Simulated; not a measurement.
# VClO (Pmmn): the host for defect calculations

Aim: the runs on the perfect crystal VClO (Pmmn) that a defect calculation needs first.

Program: an electronic-structure code. Level of theory: plane-wave PAW DFT, PBEsol+U; relaxation of the host's cell and atoms; PAW set soft_1, in the first sound run; inputs show where later runs differ. Results are calculated unless marked as measured.

### 1. The starting structure

The structure is orthorhombic, space group Pmmn (No. 59). The conventional cell has a = 3.330 Å, b = 3.763 Å, c = 8.127 Å, α = 90.00°, β = 90.00°, γ = 90.00°. Nearest to V lie 4 O at 1.97 to 2.09 Å and 2 Cl at 2.38 Å. Cl has 2 V at 2.38 Å nearest. Nearest to O lie 4 V at 1.97 to 2.09 Å. Farther neighbours and most contacts between anions are not listed.

### 2. Host cell relaxation

Lattice and positions are set free, within the symmetry that the program keeps.

The input, cell/input.yaml:

```yaml
crystal:
  lattice:
    - [3.3301043, 0.0, 0.0]
    - [0.0, 3.762676, 0.0]
    - [0.0, 0.0, 8.1265866]
  atoms:
    - { symbol: V, position: [0.5, 0.0, 0.11371972], spin: 2.0 }
    - { symbol: V, position: [0.0, 0.5, 0.88628028], spin: -2.0 }
    - { symbol: Cl, position: [0.5, 0.5, 0.67776886] }
    - { symbol: Cl, position: [0.0, 0.0, 0.32223114] }
    - { symbol: O, position: [0.0, 0.0, 0.95779487] }
    - { symbol: O, position: [0.5, 0.5, 0.04220513] }
magnetization:
  spin_polarized: true
  initial_magnetization: 0
  spin_locking: { lock_magnetization: hard }
basis:
  ecutwfc: 420
  xc_grid: 2
hamiltonian:
  xc: pbesol
  hubbard:
    sites: [{ species: V, l: d, u_eff: 4.0 }]
    projectors: ortho-atomic
  pseudopotentials: { kind: paw, paw: { folder: soft_1 }, xc_functional: pbe }
kpoints:
  mp_grid: { grid: [8, 7, 4] }
scf:
  occupations: { method: fixed }
  max_iter: 100
relax:
  f_tol: 0.005
  max_steps: 60
  cell: {}
output:
  forces: true
  stress: true
checkpoint:
  write: "../cell.run"
  compress: false
  write_wavefunctions: false
  write_every: 100000
```

The run is started by

```sh
$ dft run input.yaml --threads 4 --pin off --max-ram 9420MiB --backend cpu --events-out ev --progress --plain --runs-dir out
```

Numbers of over 12 decimals in the logs are rounded to 6 here.

Log:

```text
[... repeated set-up lines and file paths are left out, and long positions are rounded to six places ...]
Engine: dft, aarch64-unknown-linux-gnu
Pseudopotentials: kind: paw
Pseudopotential: V, paw, valence charge 13, recommended cutoff 420 eV (normal), soft_1/V.paw
Pseudopotential: Cl, paw, valence charge 7, recommended cutoff 420 eV (normal), soft_1/Cl.paw
Pseudopotential: O, paw, valence charge 6, recommended cutoff 420 eV (normal), soft_1/O.paw
Functional definition: PBEsol
  exchange = pbesol_x
  correlation = pbesol_c
Crystal: 6 atoms, lattice volume = 101.827 Å³
Basis set: ecut = 420 eV, 2001 PW (Γ), exchange–correlation on 48×54×120 points (8 copies of the dense FFT grid, shifted against one another)
Bands: 32, of which v1, the nominal top of the filled ones, is band 26 counted from 1 (25 counted from 0)
Symmetry: 4 space group operations
Space group: Pmm2 (ITA 25), of the structure as read, at distance tolerance 4.7e-5 Å
Magnetic group: BNS 59.408 (UNI 506), of the structure as read, at distance tolerance 4.7e-5 Å
k-points: 60 of 224 (time reversal used)
Non-local potential: V, projectors of the file, l = 0: 3, l = 1: 2, l = 2: 3, l = 3: 1
Non-local potential: Cl, projectors of the file, l = 0: 2, l = 1: 2, l = 2: 1
Non-local potential: O, projectors of the file, l = 0: 2, l = 1: 2, l = 2: 1
PAW form: soft (Blöchl's): semilocal exchange-correlation on the pseudo side does not see the compensation charge
PAW frozen core: V, regenerated for the run's functional, and the local potential with it (the file was generated under x = pbe(κ = 0.804, μ = 0.219515), c = pbe(β = 0.066725))
PAW frozen core: Cl, regenerated for the run's functional, and the local potential with it (the file was generated under x = pbe(κ = 0.804, μ = 0.219515), c = pbe(β = 0.066725))
PAW frozen core: O, regenerated for the run's functional, and the local potential with it (the file was generated under x = pbe(κ = 0.804, μ = 0.219515), c = pbe(β = 0.066725))
PAW one-centre angular grid: V, 590 points (default); XC on 64 Gauss nodes
PAW one-centre angular grid: Cl, 110 points (default); XC on 64 Gauss nodes
PAW one-centre angular grid: O, 110 points (default); XC on 64 Gauss nodes
Initial density: superposition of atomic densities (chi_scale 0.1, normalization cell, long waves kept (reshape's long-wave potential 0.56 eV rms))
Starting moments: Σ|m| = 4 μB on 2 of 6 sites
Starting magnetic order: antiferromagnet; an inversion exchanges its spin sublattices: spin-degenerate at every k-point
Initial wavefunctions: pseudopotential atomic-orbital guess
Functional: x = pbesol(κ = 0.804, μ = 0.123457), c = pbesol(β = 0.046)
SCF iter   1: F=—  HF=-9021.227225 eV  |F-HF|=—  |Δ(HF+E_count)|=         —  Δρ=1.18e-1 (↑1.18e-1 ↓1.18e-1)  dr2=1.37e2  dr2_m=2.20e0  M=0.000 μB ∫|m|=7.499 μB  β_m=0.30  ethr=3.10e-3  ⟨swp⟩=5.2  Hψ=14156  notcnv=0  defer=363
preconditioner: auto → Resta (q_TF=auto, 2.439 Å⁻¹)  ε∞=9.4  [insulator: Δε(μ)=0.037 eV  Ē_g=7.609 eV  n_scr=22 (ndim 8)  ℏωp=22.1 eV  f_vac=0.092  ε∞_Penn≈9.4]
spin=Collinear: Resta preconditioning applied to the charge; magnetization (m = ρ↑ − ρ↓) channel mixes plain (no charge-response kernel on spin).
SCF iter   2: F=—  HF=-9013.552591 eV  |F-HF|=—  |Δ(HF+E_count)|=    7.67e0  Δρ=3.77e-2 (↑3.77e-2 ↓3.77e-2)  dr2=3.74e0  dr2_m=5.05e-1  M=0.000 μB ∫|m|=4.701 μB  β_m=0.29  ethr=3.10e-3  ⟨swp⟩=3.9  Hψ=9370  notcnv=0  defer=405
SCF iter   3: F=—  HF=-9013.441464 eV  |F-HF|=—  |Δ(HF+E_count)|=   1.11e-1  Δρ=2.43e-2 (↑2.43e-2 ↓2.43e-2)  dr2=1.75e0  dr2_m=2.51e-1  M=0.000 μB ∫|m|=4.810 μB  β_m=0.64  ethr=3.10e-3  ⟨swp⟩=3.0  Hψ=8208  notcnv=0  defer=207
SCF iter   4: F=—  HF=-9014.500343 eV  |F-HF|=—  |Δ(HF+E_count)|=    1.06e0  Δρ=1.51e-2 (↑1.51e-2 ↓1.51e-2)  dr2=6.48e-1  dr2_m=7.90e-2  M=0.000 μB ∫|m|=4.506 μB  β_m=0.79  ethr=3.10e-3  ⟨swp⟩=2.0  Hψ=7868  notcnv=0  defer=278
SCF iter   5: F=—  HF=-9014.812551 eV  |F-HF|=—  |Δ(HF+E_count)|=   3.12e-1  Δρ=6.48e-3 (↑6.48e-3 ↓6.48e-3)  dr2=1.13e-1  dr2_m=7.40e-3  M=0.000 μB ∫|m|=4.279 μB  β_m=0.79  ethr=1.25e-3  ⟨swp⟩=2.3  Hψ=7390  notcnv=0  defer=330
SCF iter   6: F=—  HF=-9014.824671 eV  |F-HF|=—  |Δ(HF+E_count)|=   1.21e-2  Δρ=2.03e-3 (↑2.03e-3 ↓2.03e-3)  dr2=2.06e-2  dr2_m=1.72e-3  M=0.000 μB ∫|m|=4.209 μB  β_m=0.89  ethr=2.17e-4  ⟨swp⟩=2.0  Hψ=6221  notcnv=0  defer=458
SCF iter   7: F=—  HF=-9014.831253 eV  |F-HF|=—  |Δ(HF+E_count)|=   6.58e-3  Δρ=1.02e-3 (↑1.02e-3 ↓1.02e-3)  dr2=9.72e-3  dr2_m=1.64e-4  M=0.000 μB ∫|m|=4.188 μB  β_m=0.95  ethr=3.95e-5  ⟨swp⟩=2.5  Hψ=6541  notcnv=0  defer=480
SCF iter   8: F=—  HF=-9014.831896 eV  |F-HF|=—  |Δ(HF+E_count)|=   6.43e-4  Δρ=6.14e-4 (↑6.11e-4 ↓6.14e-4)  dr2=2.88e-3  dr2_m=1.09e-4  M=0.000 μB ∫|m|=4.175 μB  β_m=0.97  ethr=1.87e-5  ⟨swp⟩=2.4  Hψ=5614  notcnv=0  defer=480
SCF iter   9: F=—  HF=-9014.831598 eV  |F-HF|=—  |Δ(HF+E_count)|=   2.98e-4  Δρ=2.84e-4 (↑2.84e-4 ↓2.79e-4)  dr2=7.02e-4  dr2_m=2.53e-5  M=0.000 μB ∫|m|=4.176 μB  β_m=0.99  ethr=5.55e-6  ⟨swp⟩=2.1  Hψ=5075  notcnv=0  defer=480
SCF iter  10: F=—  HF=-9014.831452 eV  |F-HF|=—  |Δ(HF+E_count)|=   1.46e-4  Δρ=8.47e-5 (↑8.23e-5 ↓8.47e-5)  dr2=2.61e-5  dr2_m=6.80e-7  M=0.000 μB ∫|m|=4.178 μB  β_m=0.99  ethr=1.35e-6  ⟨swp⟩=1.9  Hψ=5022  notcnv=0  defer=480
SCF iter  11: F=—  HF=-9014.831445 eV  |F-HF|=—  |Δ(HF+E_count)|=   6.69e-6  Δρ=3.13e-5 (↑2.06e-5 ↓3.13e-5)  dr2=1.89e-6  dr2_m=1.17e-7  M=0.000 μB ∫|m|=4.177 μB  β_m=0.99  ethr=5.03e-8  ⟨swp⟩=2.0  Hψ=6682  notcnv=0  defer=418
SCF iter  12: F=—  HF=-9014.831446 eV  |F-HF|=—  |Δ(HF+E_count)|=   8.01e-7  Δρ=2.61e-5 (↑2.61e-5 ↓2.00e-5)  dr2=1.79e-6  dr2_m=2.83e-8  M=0.000 μB ∫|m|=4.177 μB  β_m=0.80  ethr=3.64e-9  ⟨swp⟩=2.0  Hψ=6527  notcnv=0  defer=400
SCF iter  13: F=-9014.831446 eV  HF=-9014.831446 eV  |F-HF|=1.46e-9  |Δ(HF+E_count)|=   3.62e-7  Δρ=3.73e-6 (↑3.73e-6 ↓3.65e-6)  dr2=4.64e-8  dr2_m=1.76e-9  M=0.000 μB ∫|m|=4.177 μB  ethr=1.92e-10  ⟨swp⟩=3.0  Hψ=15369  notcnv=0
SCF 1 converged in 13 iterations: F = -9014.831446 eV  dr2 = 4.64e-8
  greatest PAW one-centre occupation: 1.000 electrons in one spin orbital (limit 2), on the V atom at site 1 (counted from 0), in its partial waves of l = 0
relax step   1: F+E_penalty+E_count = -9014.83144584 eV  Δ(F+E_penalty+E_count) = +0.000e0 eV  max|allowed force component| = 6.760e-2 eV/Å  Δτ_max = 0.0000 Å  P = +0.468 GPa  Ω = 101.827 Å³  (13 SCF iters, dr2 threshold 1.00e-7 eV, accepted)
[... the SCF cycles and remarks between the steps are left out from here to the last step ...]
[...]
atom   2  V     -0.00000000     0.00000000    -0.00046795
  atom   3  Cl     0.00000000     0.00000000     0.00011561
  atom   4  Cl    -0.00000000    -0.00000000    -0.00011178
  atom   5  O     -0.00000000     0.00000000    -0.00027137
  atom   6  O      0.00000000    -0.00000000     0.00026665
  max |Σ_I F_I| component: 2.45e-8 eV/Å
--- Stress (GPa, compression-positive) ---
        0.003653      -0.000000      -0.000000
       -0.000000       0.004926       0.000000
       -0.000000       0.000000       0.035134
  P = ⅓ Tr σ = 0.0146 GPa (0.146 kbar)
Occupation matrices written to <dir>
--- The result so far, ahead of a search for a lower minimum behind the relaxation; the run's own can be another ---
--- Relaxed structure (8 steps of the walk, 8 accepted, 2 SCFs on fresh bases) ---
  F+E_penalty+E_count = -9014.83632250 eV   max|allowed force component| = 4.688e-4 eV/Å   (the final SCF, on the basis selected at the relaxed cell)
  cell:  # Å, volume = 105.1132 Å³
    - [3.328474, -8.915589556096443e-19, 0]
    - [-1.0073700949419134e-18, 3.782665, 0]
    - [0, 0, 8.348613]
  atoms:
    - { symbol: V, position: [0.500000, 0, 0.109837] }
    - { symbol: V, position: [0, 0.500000, 0.890163] }
    - { symbol: Cl, position: [0.500000, 0.500000, 0.686395] }
    - { symbol: Cl, position: [0, 0, 0.313605] }
    - { symbol: O, position: [0, 0, 0.959243] }
    - { symbol: O, position: [0.500000, 0.500000, 0.040757] }
--- Search for a lower minimum behind the relaxation: the rows below count on from the relaxation's ---
Initial density: superposition of atomic densities (chi_scale 0.1, normalization cell, long waves kept (reshape's long-wave potential 0.61 eV rms))
SCF iter   1: F=—  HF=-9021.309276 eV  |F-HF|=—  |Δ(HF+E_count)|=         —  Δρ=1.17e-1 (↑1.17e-1 ↓1.17e-1)  dr2=1.40e2  dr2_m=2.22e0  M=0.000 μB ∫|m|=7.539 μB  β_m=0.30  ethr=3.10e-3  ⟨swp⟩=5.4  Hψ=14561  notcnv=0  defer=388
SCF iter   2: F=—  HF=-9013.574949 eV  |F-HF|=—  |Δ(HF+E_count)|=    7.73e0  Δρ=3.79e-2 (↑3.79e-2 ↓3.79e-2)  dr2=3.87e0  dr2_m=5.21e-1  M=0.000 μB ∫|m|=4.686 μB  β_m=0.28  ethr=3.10e-3  ⟨swp⟩=4.0  Hψ=9410  notcnv=0  defer=401
SCF iter   3: F=—  HF=-9013.436700 eV  |F-HF|=—  |Δ(HF+E_count)|=   1.38e-1  Δρ=2.44e-2 (↑2.44e-2 ↓2.44e-2)  dr2=1.76e0  dr2_m=2.59e-1  M=0.000 μB ∫|m|=4.798 μB  β_m=0.64  ethr=3.10e-3  ⟨swp⟩=3.0  Hψ=8212  notcnv=0  defer=217
SCF iter   4: F=—  HF=-9014.550997 eV  |F-HF|=—  |Δ(HF+E_count)|=    1.11e0  Δρ=1.45e-2 (↑1.45e-2 ↓1.45e-2)  dr2=6.63e-1  dr2_m=7.18e-2  M=0.000 μB ∫|m|=4.497 μB  β_m=0.76  ethr=3.10e-3  ⟨swp⟩=2.0  Hψ=7870  notcnv=0  defer=280
SCF iter   5: F=—  HF=-9014.829373 eV  |F-HF|=—  |Δ(HF+E_count)|=   2.78e-1  Δρ=7.93e-3 (↑7.93e-3 ↓7.93e-3)  dr2=1.79e-1  dr2_m=7.19e-3  M=0.000 μB ∫|m|=4.256 μB  β_m=0.72  ethr=1.28e-3  ⟨swp⟩=2.3  Hψ=7522  notcnv=0  defer=322
SCF iter   6: F=—  HF=-9014.827333 eV  |F-HF|=—  |Δ(HF+E_count)|=   2.04e-3  Δρ=2.07e-3 (↑2.07e-3 ↓2.06e-3)  dr2=2.45e-2  dr2_m=1.90e-3  M=0.000 μB ∫|m|=4.216 μB  β_m=0.86  ethr=3.44e-4  ⟨swp⟩=2.0  Hψ=6512  notcnv=0  defer=393
SCF iter   7: F=—  HF=-9014.835989 eV  |F-HF|=—  |Δ(HF+E_count)|=   8.66e-3  Δρ=1.08e-3 (↑1.08e-3 ↓1.08e-3)  dr2=1.10e-2  dr2_m=1.86e-4  M=0.000 μB ∫|m|=4.188 μB  β_m=0.93  ethr=4.71e-5  ⟨swp⟩=2.4  Hψ=6484  notcnv=0  defer=480
SCF iter   8: F=—  HF=-9014.836673 eV  |F-HF|=—  |Δ(HF+E_count)|=   6.84e-4  Δρ=5.97e-4 (↑5.97e-4 ↓5.97e-4)  dr2=2.82e-3  dr2_m=1.20e-4  M=0.000 μB ∫|m|=4.174 μB  β_m=0.97  ethr=2.12e-5  ⟨swp⟩=2.2  Hψ=5395  notcnv=0  defer=480
SCF iter   9: F=—  HF=-9014.836464 eV  |F-HF|=—  |Δ(HF+E_count)|=   2.09e-4  Δρ=2.78e-4 (↑2.78e-4 ↓2.78e-4)  dr2=6.97e-4  dr2_m=2.47e-5  M=0.000 μB ∫|m|=4.177 μB  β_m=0.98  ethr=5.43e-6  ⟨swp⟩=2.1  Hψ=5164  notcnv=0  defer=480
SCF iter  10: F=—  HF=-9014.836327 eV  |F-HF|=—  |Δ(HF+E_count)|=   1.37e-4  Δρ=9.07e-5 (↑9.07e-5 ↓8.36e-5)  dr2=3.82e-5  dr2_m=6.20e-7  M=0.000 μB ∫|m|=4.178 μB  β_m=0.99  ethr=1.34e-6  ⟨swp⟩=2.0  Hψ=5034  notcnv=0  defer=480
SCF iter  11: F=—  HF=-9014.836322 eV  |F-HF|=—  |Δ(HF+E_count)|=   4.19e-6  Δρ=4.04e-5 (↑3.30e-5 ↓4.04e-5)  dr2=3.94e-6  dr2_m=1.01e-7  M=0.000 μB ∫|m|=4.178 μB  β_m=0.93  ethr=7.35e-8  ⟨swp⟩=2.6  Hψ=6621  notcnv=0  defer=412
SCF iter  12: F=—  HF=-9014.836323 eV  |F-HF|=—  |Δ(HF+E_count)|=   3.59e-7  Δρ=2.75e-5 (↑2.75e-5 ↓2.52e-5)  dr2=2.21e-6  dr2_m=1.88e-8  M=0.000 μB ∫|m|=4.178 μB  β_m=0.78  ethr=7.57e-9  ⟨swp⟩=2.0  Hψ=5814  notcnv=0  defer=403
SCF iter  13: F=-9014.836322 eV  HF=-9014.836322 eV  |F-HF|=9.40e-9  |Δ(HF+E_count)|=   3.22e-7  Δρ=4.51e-6 (↑4.51e-6 ↓3.97e-6)  dr2=6.55e-8  dr2_m=2.35e-9  M=0.000 μB ∫|m|=4.178 μB  ethr=1.92e-10  ⟨swp⟩=1.9  Hψ=10694  notcnv=0
SCF 1 converged in 13 iterations: F = -9014.836322 eV  dr2 = 6.55e-8
a single-point calculation of the run's input, under the relaxation's own `scf.mixing.negative_modes` where the relaxation goes by `scf.lower_state_search: light` itself or types `scf.max_iter`, was made at the relaxed geometry, from the atoms, in 13 SCF [...]
SCF converged after 8 iterations
Stability checked in part: among states of this total moment the steps that led to this state did not find it unstable. No probe was made; neither looks for a lower state of another moment (fixed_total_moment; see scf.lower_state_search)
Magnetization: 0.0000 μB (26.0000 up, 26.0000 down)
Absolute magnetization: 4.1869 μB (∫|ρ↑−ρ↓|, with the PAW one-centre terms)
Spin contamination: 2.0198 ħ² per cell (⟨S²⟩ above its minimum at these occupations)
Per-site moments (μB) at R_I (Å): [(1.528377, 0.815640), (-1.528377, 0.815640), (0.015363, 0.981690), [... 3 left out ...]
Free energy (F): -9014.836322 eV
Harris-Foulkes:  -9014.836322 eV  (|F-HF|=9.09e-12)
Internal energy: -9014.836322 eV  (E = F + TS)
E sigma→0 (E₀):  -9014.836322 eV
Fermi energy:    5.179748 (↑ 5.179748, ↓ 5.179747) eV
--- Per-component energies (eV) ---
  E_band       = -642.150814
  E_kinetic    = 1229.280917
  E_local      = -7363.923315  (includes V_loc(G=0)·N_el)
  E_nonlocal   = 332.304624
  E_hartree    = 3189.019533
  E_xc         = -580.393905
  E_vxc        = -700.634808  (∫ρ·V_xc dr)
  E_hubbard    = 4.105187  (on-site DFT+U / exact-exchange correction)
  E_vhub       = -4.744512  (the Hubbard potential's part of the band-sum identity)
  E_paw        = -3793.868427  (= ΣΔE_a)
  E_vpaw       = -512.476627  (= ΣTr[D̂ρ^β])
  E_aug_tail   = 0.003768  (compensation charges beyond the density's cutoff)
  E_ewald      = -2031.891503
  E_core_change = 0.526799  (= ΣΔE_core)
  E_smearing   = -0.000000  (= −TS)
  E_closure    = -0.000000  (closes the sum)
  Σ components = -9014.836322   (vs F -9014.836322, Δ=0.00e0)
--- Forces (eV/Å), atoms counted from 1 ---
  atom   1  V      0.00000000    -0.00000000     0.00046882
  atom   2  V     -0.00000000     0.00000000    -0.00046795
  atom   3  Cl     0.00000000     0.00000000     0.00011561
  atom   4  Cl    -0.00000000    -0.00000000    -0.00011178
  atom   5  O     -0.00000000     0.00000000    -0.00027137
  atom   6  O      0.00000000    -0.00000000     0.00026665
  max |Σ_I F_I| component: 2.45e-8 eV/Å
--- Stress (GPa, compression-positive) ---
        0.003653      -0.000000      -0.000000
       -0.000000       0.004926       0.000000
       -0.000000       0.000000       0.035134
  P = ⅓ Tr σ = 0.0146 GPa (0.146 kbar)
--- Relaxed structure (8 steps of the walk, 8 accepted, 2 SCFs on fresh bases) ---
  F+E_penalty+E_count = -9014.83632250 eV   max|allowed force component| = 4.688e-4 eV/Å   (the final SCF, on the basis selected at the relaxed cell)
  cell:  # Å, volume = 105.1132 Å³
    - [3.328474, -8.915589556096443e-19, 0]
    - [-1.0073700949419134e-18, 3.782665, 0]
    - [0, 0, 8.348613]
  atoms:
    - { symbol: V, position: [0.500000, 0, 0.109837] }
    - { symbol: V, position: [0, 0.500000, 0.890163] }
    - { symbol: Cl, position: [0.500000, 0.500000, 0.686395] }
    - { symbol: Cl, position: [0, 0, 0.313605] }
    - { symbol: O, position: [0, 0, 0.959243] }
    - { symbol: O, position: [0.500000, 0.500000, 0.040757] }
```

It took 1.8 min on 4 threads of Arm Neoverse V1, shared host; peak memory 0.69 GiB.

Relaxation path:

```tsv
step	energy less that of the first step (eV)	largest force component (eV/Å)	pressure (GPa)	volume (Å³)
1	0.0000	0.0676	0.47	101.83
2	-0.0006	0.0317	0.18	103.16
3	-0.0006	0.0100	-0.05	103.94
4	-0.0005	0.0082	0.02	104.08
5	-0.0004	0.0062	-0.01	104.14
6	-0.0004	0.0005	0.00	104.14
7	-0.0045	0.0009	0.06	104.14
8	-0.0040	0.0012	0.02	104.68
9	-0.0034	0.0008	0.00	105.11
10*	-0.0049	0.0005	0.01	105.11
```

Relaxation steps marked * repeat the geometry before them on a plane-wave basis chosen anew for their cell, so energy and pressure can jump there. The log counts 2 steps on a newly chosen plane-wave basis, not all of them marked here; energy and pressure can jump at such steps.

Forces are held to the 4 operations that the run works with; a distortion that breaks them can't arise in this run.

```tsv
conventional cell, symmetrised	before	after	change
a (Å)	3.330	3.328	-0.0 %
b (Å)	3.763	3.783	+0.5 %
c (Å)	8.127	8.349	+2.7 %
volume (Å³/atom)	16.97	17.52	+3.2 %
```

The atoms that moved most (Å, as changes of fractional coordinates times the final cell):

```tsv
atom	dx	dy	dz	length
Cl4	0.000	0.000	-0.072	0.072
Cl3	0.000	0.000	0.072	0.072
V2	0.000	0.000	0.032	0.032
V1	0.000	0.000	-0.032	0.032
O5	0.000	0.000	0.012	0.012
O6	0.000	0.000	-0.012	0.012
```

The relaxed structure:

```xyz
6
Lattice="3.3285 0.0000 0.0000 0.0000 3.7827 0.0000 0.0000 0.0000 8.3486" Properties=species:S:1:pos:R:3 pbc="T T T"
V     1.6642    0.0000    0.9170
V     0.0000    1.8913    7.4316
Cl    1.6642    1.8913    5.7304
Cl    0.0000    0.0000    2.6182
O     0.0000    0.0000    8.0083
O     1.6642    1.8913    0.3403
```

Numbers from this step:

* integral of the absolute spin density: 4.187 μB
* site moments: 1.528, -1.528, 0.01536, -0.01536, 0.006412, -0.006412 μB
* spin contamination: 2.020
* pressure: 0.01457 GPa

Site moment by atom:

```tsv
atom	site moment (μB)
V1	1.53
V2	-1.53
Cl3	0.02
Cl4	-0.02
O5	0.01
O6	-0.01
```

The relaxation ends with a largest force component of 4.7e-4 eV/Å and a pressure of 0.01 GPa.

[end of part 1 of 4]

[Logs are printed without paths, hosts, clocks, repeated set-up lines and the standing remarks that a program may print on its own settings, such as how far it seeks lower states.]

[Hosts, paths, dates, database ids (printed as entryN), source tags and the programs' standing remarks are cut or masked in the printed files.]

[Runs of the host that timed out are not shown.]

[For some hosts the program warned that the k-mesh of the response run may be too coarse for force constants and the static dielectric constant; such warnings are not always shown.]
